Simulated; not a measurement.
# H_N (+2) in a 96-atom cell of Al3GaN4 (Pm), part 2 of 2

How does the lattice of Al3GaN4 (Pm) respond to H_N at charge +2, and which states lie at the filling edge? The model is a cell of 96 host atoms with 1 N taken out and 1 H put in.

Plane-wave PAW DFT, PBEsol; relaxation and single points of a defect supercell at fixed charge in a uniform background.

So far: Set-up; Relaxation, PBEsol.

## Step 3: Single point on the relaxed structure

Level of this step: plane-wave PAW DFT, PBEsol; single point of a charged defect supercell on the structure relaxed with PBEsol.

Defect states can disperse in a cell of this size, so the energy is taken again at a 2×2×2 shifted mesh, on the relaxed structure. This run also reports how far each state near the gap is spread.

The sampling is now a 2×2×2 shifted mesh.

File qp2.point/input.yaml:

```yaml
crystal:
  checkpoint: "../qp2.relax.run"
  host: checkpoint
total_charge: 2
basis:
  ecutwfc: 420
  xc_grid: 2
hamiltonian:
  xc: pbesol
kpoints:
  mp_grid: { grid: [2, 2, 2], shift: [0.5, 0.5, 0.5] }
scf:
  occupations: { method: fermi_dirac, width: 0.01 }
  max_iter: 80
output:
  forces: true
  eigenvalues: true
  charged_corrections:
    epsilon: [4.99, 4.79, 4.8]
    static_epsilon: [9.98, 8.63, 8.67]
    defect_position: [0.561228, 0.5, 0.583578]
  eigenstates: { localisation: true }
  populations: true
checkpoint:
  read: "../qp2.relax.run"
  write: "../qp2.point.run"
  compress: false
  write_wavefunctions: false
  write_every: 100000
```

On the command line:

```sh
$ dft run input.yaml --threads 8 --pin off --max-ram 14131MiB --backend cpu --events-out ev --progress --plain --runs-dir out
```

Numbers of over 12 decimals in the logs are rounded to 6 here.

What it wrote:

```text
[...]
crystal.checkpoint: the structure is that of <dir>, a `relax` run, at its step 8: its result, under pbesol at a charge of 2 e; 96 atoms read, 0 with a starting moment; crystal.structure_sha256 for this input is
[...]
Crystal: 96 atoms, lattice volume = 1026.364 Å³
Basis set: ecut = 420 eV, 20007 PW (Γ), exchange–correlation on 144×128×150 points (8 copies of the dense FFT grid, shifted against one another)
Bands: 345, of which v1, the nominal top of the filled ones, is band 249 counted from 1 (248 counted from 0)
Symmetry: 1 space group operations
[...]
k-points: 4 of 8 (time reversal used)
[...]
iter 1 solved again at ethr=4.58e-8 eV; its pass at ethr=3.10e-3 eV (dr2=2.28e-4 eV) is discarded
[...]
SCF iter   6: F=-81740.071311 eV  HF=-81740.071311 eV  |F-HF|=3.20e-10  |Δ(HF+E_count)|=   6.46e-9  Δρ=2.35e-7  dr2=5.76e-10  ethr=1.21e-12  ⟨swp⟩=1.5  Hψ=3921  notcnv=0
SCF 1 converged in 6 iterations: F = -81740.071311 eV  dr2 = 5.76e-10
[...]
SCF converged after 6 iterations
Free energy (F): -81740.071311 eV
[...]
Internal energy: -81740.071311 eV  (E = F + TS)
E sigma→0 (E₀):  -81740.071311 eV
Fermi energy:    9.371567 eV
[...]
--- Forces (eV/Å), atoms counted from 1 ---
  atom   1  Al    -0.00164832     0.00235081     0.00051936
  atom   2  Al    -0.00164179    -0.00247422    -0.00022543
  [... 20 atoms left out ...]
  atom  23  N     -0.00039081    -0.00819493     0.00036993
  [... 8 atoms left out ...]
  atom  32  N      0.00389225     0.00365623    -0.00085447
  [... 15 atoms left out ...]
  atom  48  N     -0.00354264    -0.00062004     0.00011995
  [... 17 atoms left out ...]
  atom  66  Al     0.00397151    -0.00024064    -0.00552563
  [... 4 atoms left out ...]
  atom  71  N      0.00543402    -0.00583515     0.00077896
  [... 1 atom left out ...]
  atom  73  Al    -0.00453513     0.00217758     0.00122828
  [... 1 atom left out ...]
  atom  75  Al     0.00100372    -0.00400784     0.00118210
  [... 2 atoms left out ...]
  atom  78  H     -0.00169645     0.00204227    -0.00155457
  [... 12 atoms left out ...]
  atom  91  Al     0.00786109     0.00531559     0.00234520
  [... 4 atoms left out ...]
  atom  96  N      0.00220244     0.00050680     0.00084855
  max |Σ_I F_I| component: 1.52e-4 eV/Å
[...]
F Makov-Payne    = n/a  (the rows are of the electrons' constant alone; dft place-levels tells what screens the charge)
[...]
--- Band table (eV) ---
[...]
[... further k-points left out ...]
--- Löwdin populations: 96 sites ---
  site symbol       q [e]
     0     Al      1.9011
     1     Al      1.8940
  [... 20 atoms left out ...]
    22      N      5.8652
  [... 8 atoms left out ...]
    31      N      5.9269
  [... 15 atoms left out ...]
    47      N      5.9270
  [... 17 atoms left out ...]
    65     Al      1.9188
  [... 4 atoms left out ...]
    70      N      5.8659
  [... 1 atom left out ...]
    72     Al      1.8958
  [... 1 atom left out ...]
    74     Al      1.9325
  [... 2 atoms left out ...]
    77      H      1.1849
  [... 12 atoms left out ...]
    90     Al      1.9322
  [... 4 atoms left out ...]
    95      N      5.9316
  spilling = 0.005414 (of n_electrons = 498.000000)
```

It took 81 s on 8 threads of Arm Neoverse V1, shared host; peak memory 6.1 GiB.

The column dr2 measures how far the density is from self-consistency, as an energy; F and HF (Harris–Foulkes) agree once it is small.

Under PBEsol at a 2×2×2 shifted mesh the largest force component on this structure is 0.02 eV/Å.

From eigenstates.tsv, first k-point; energies on the run's zero. The participation number counts the atoms that a state is spread over, of 96; bands count from 0.

| spin | band | energy (eV) | occupation | participation | largest share on | share |
| --- | --- | --- | --- | --- | --- | --- |
| both | 243 | 7.218 | 2.00 | 46.8 | N47 | 0.04 |
| both | 244 | 7.245 | 2.00 | 43.7 | N15 | 0.05 |
| both | 245 | 7.271 | 2.00 | 41.3 | N95 | 0.06 |
| both | 246 | 7.283 | 2.00 | 50.6 | N39 | 0.04 |
| both | 247 | 7.457 | 2.00 | 51.7 | N8 | 0.04 |
| both | 248 | 7.485 | 2.00 | 49.6 | N8 | 0.03 |
| both | 249 | 11.252 | 0.00 | 11.3 | H78 | 0.23 |
| both | 250 | 11.300 | 0.00 | 10.2 | H78 | 0.24 |
| both | 251 | 11.403 | 0.00 | 11.6 | H78 | 0.22 |
| both | 252 | 12.026 | 0.00 | 77.5 | H78 | 0.03 |
| both | 253 | 12.372 | 0.00 | 84.5 | Al91 | 0.02 |

Under PBEsol at the first k-point of a 2×2×2 shifted mesh, the highest filled state is spread over 50 of 96 atoms, and the lowest empty one, 3.77 eV above it, is spread over 11 of 96 atoms.

Valence electrons by atom (Löwdin), nearest atoms first, with the excess over far atoms of the same element, which can also hold differences between inequivalent host sites (the log counts sites from 0):

| atom | distance from the centre (Å) | electrons | excess |
| --- | --- | --- | --- |
| H78 | 0.10 | 1.185 | - |
| Al91 | 2.10 | 1.932 | 0.031 |
| Al75 | 2.11 | 1.932 | 0.032 |
| Al66 | 2.12 | 1.919 | 0.018 |
| Al73 | 2.29 | 1.896 | -0.005 |
| N23 | 3.08 | 5.865 | -0.071 |
| N48 | 3.09 | 5.927 | -0.009 |
| N32 | 3.10 | 5.927 | -0.009 |

From the caveats of place-levels on the PBEsol run of this state at a 2×2×2 shifted mesh, each cut to its opening words:

- charge +2: it parts from the run at its places by a charge that spreads by about 2.2 Å along one vector (1.6 Å or more is wide), by its potential at epsilon [4.99, 4.79, [...]

## Step 4: Results

| Item | Value |
| --- | --- |
| charge | +2 |
| total moment | none, the run has no spin polarisation |
| energy gained in the first finished relaxation of this state as set up | 4.31 eV, from the randomly displaced start |
| largest displacement from the ideal sites | 0.39 Å |
| neighbours of H78 | Al 2.07, Al 2.07, Al 2.10, Al 2.39, N 3.01, N 3.02, N 3.02 Å |
| move of H78 off its site | 0.10 Å |
| highest filled state at the first k-point | spread over 50 of 96 atoms |
| lowest empty state at the first k-point | 3.77 eV above it, spread over 11 of 96 atoms |

What this shows: At charge +2 the cell relaxes by 4.31 eV from its start (a figure that depends in part on that start) in its first finished relaxation; after the last one (PBEsol) atoms stand up to 0.39 Å from the ideal sites; at the first k-point the highest filled state is spread over 50 of 96 atoms and the lowest empty one lies 3.77 eV above it. place-levels (PBEsol) holds charge +2 at 0 μB, and puts (+3/+2) at 0.00 eV (with band filling) and (+2/+1) at 2.41 eV (no change of the lowest state) above the valence top, with a gap of 3.48 eV. The energy fell by 4.314 eV from the randomly displaced start; against the sites as typed, Al73 ends farthest off, by 0.39 Å, once the mean shift is taken out. Against a neutral run at the same places, place-levels reads the difference in charge as wide (2.23 Å where it is widest against the cell, wide from 1.63 Å); the carrier so read can be that of either run. What this leaves open: PBEsol makes the gap too small and tends to spread out bound carriers.

[Logs are printed without paths, hosts, clocks, repeated set-up lines and the standing remarks that a program may print on its own settings, such as how far it seeks lower states.]

[Hosts, paths, dates, database ids (printed as entryN), source tags and the programs' standing remarks are cut or masked in the printed files.]

[A defect's name tells the site on which it was built; relaxed atoms can leave that site.]

[For some hosts the program warned that the k-mesh of the response run may be too coarse for force constants and the static dielectric constant; such warnings are not shown here.]
